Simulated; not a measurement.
Computed results, one entry a study.

```
! title: TiPt8 (I4/mmm): relaxation for a chemical potential
! method: plane-wave PAW DFT, r2SCAN; relaxation of a reference phase for chemical potentials; PAW set soft_1
! program: unnamed code
! settings: cutoff 500 eV, 11×11×11 k-mesh, smearing width 0.05 eV, PAW set soft 1
! cost: 1 run, 3.2 min in all on 4 threads of Arm Neoverse V1, shared host (the runs of this entry)
! formation energy from Ti (hcp) and Pt (fcc): -0.485 eV/atom
! volume per atom, start and end: 15.19 and 15.15 Å³
! cell vectors at the end, lengths: 6.222, 6.222, 6.222 Å
CELL_PARAMETERS angstrom
-4.17678 4.17678 1.95423
4.17678 -4.17678 1.95423
4.17678 4.17678 -1.95423
ATOMIC_POSITIONS crystal
Ti 0.00000 0.00000 0.00000
Pt 0.33820 0.33820 0.67640
Pt 0.66180 0.66180 0.32360
Pt 0.66180 0.33820 0.00000
Pt 0.00000 0.67094 0.67094
Pt 0.32906 0.00000 0.32906
Pt 0.67094 0.00000 0.67094
Pt 0.00000 0.32906 0.32906
Pt 0.33820 0.66180 0.00000
```

[Logs are printed without paths, hosts, clocks, repeated set-up lines and the standing remarks that a program may print on its own settings, such as how far it seeks lower states.]

[Hosts, paths, dates, database ids (printed as entryN), source tags and the programs' standing remarks are cut or masked in the printed files.]
